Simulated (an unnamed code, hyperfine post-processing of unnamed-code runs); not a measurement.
# A contact shift by hand: 7Li in LiCoPO4

A spin-polarised calculation (DFT, PBEsol+U, plane-wave PAW, default files (PAW set soft_2), collinear spin, scalar-relativistic; the unnamed code) with all Co moments parallel (S = 1.5 each) puts a spin density ρ↑ − ρ↓ of 0.001289 e/Å³, counted along the moments, at one Li nucleus (4 Co through links of 103 to 106° (4)). Take g = 2, spin-only moments and Θ = 0 K (a pure Curie law); γ/2π of 7Li is 16.5483 MHz/T.

**Task.** Find the contact field, the hyperfine constant and the contact shift at 340 K and 360 K, supposing that the crystal is a paramagnet with these local moments at both.

1. A spin density ρ_s carries a moment density μB ρ_s, and the contact field is B_c = (2μ₀/3) μB ρ_s. For 1 e/Å³ that is 7.769 T, so B_c = 0.01001 T.

2. With H = A S·I summed over the ions, A = γB_c/(2πS) = 16.5483 × 0.01001 / 1.5 = 0.110 MHz.

3. In a field B0 the paramagnet reaches only a fraction of saturation, M/M_sat = g μB (S + 1) B0 / [3 k_B (T − Θ)]. At 340 K this is 3.2927e-03 per tesla, or 2.32 % at 7.05 T.

4. The shift is that fraction of B_c over B0, so B0 drops out: δ = 0.01001 × 3.2927e-03 × 10⁶ = 33 ppm at 340 K.

5. At 360 K it scales by (340 − Θ)/(360 − Θ) = 0.944, to 31 ppm.

6. The sign says that the spin at the nucleus is parallel to the Co moments, as where half-filled orbitals delocalise onto the site. Over this level and the 2 others of the session's ladder with the same moment and an open gap (any hybrids aside), the field runs from 0.00383 to 0.0105 T. Spin flips in this cell gave a rough Θ of 49 K, not relied on, which would scale the first shift by 1.17. Orbital and pseudocontact parts are not included.

Run time: 2.3 min on 4 threads of Arm Neoverse V1, shared host (unnamed code, SCF and fields at the nuclei, PBEsol+U, spin-polarised, LiCoPO4, 28 atoms, k-mesh 6×2×5, cutoff 420 eV).

[Hosts, paths, dates, database ids (printed as entryN), source tags and the programs' standing remarks are cut or masked in the printed files.]
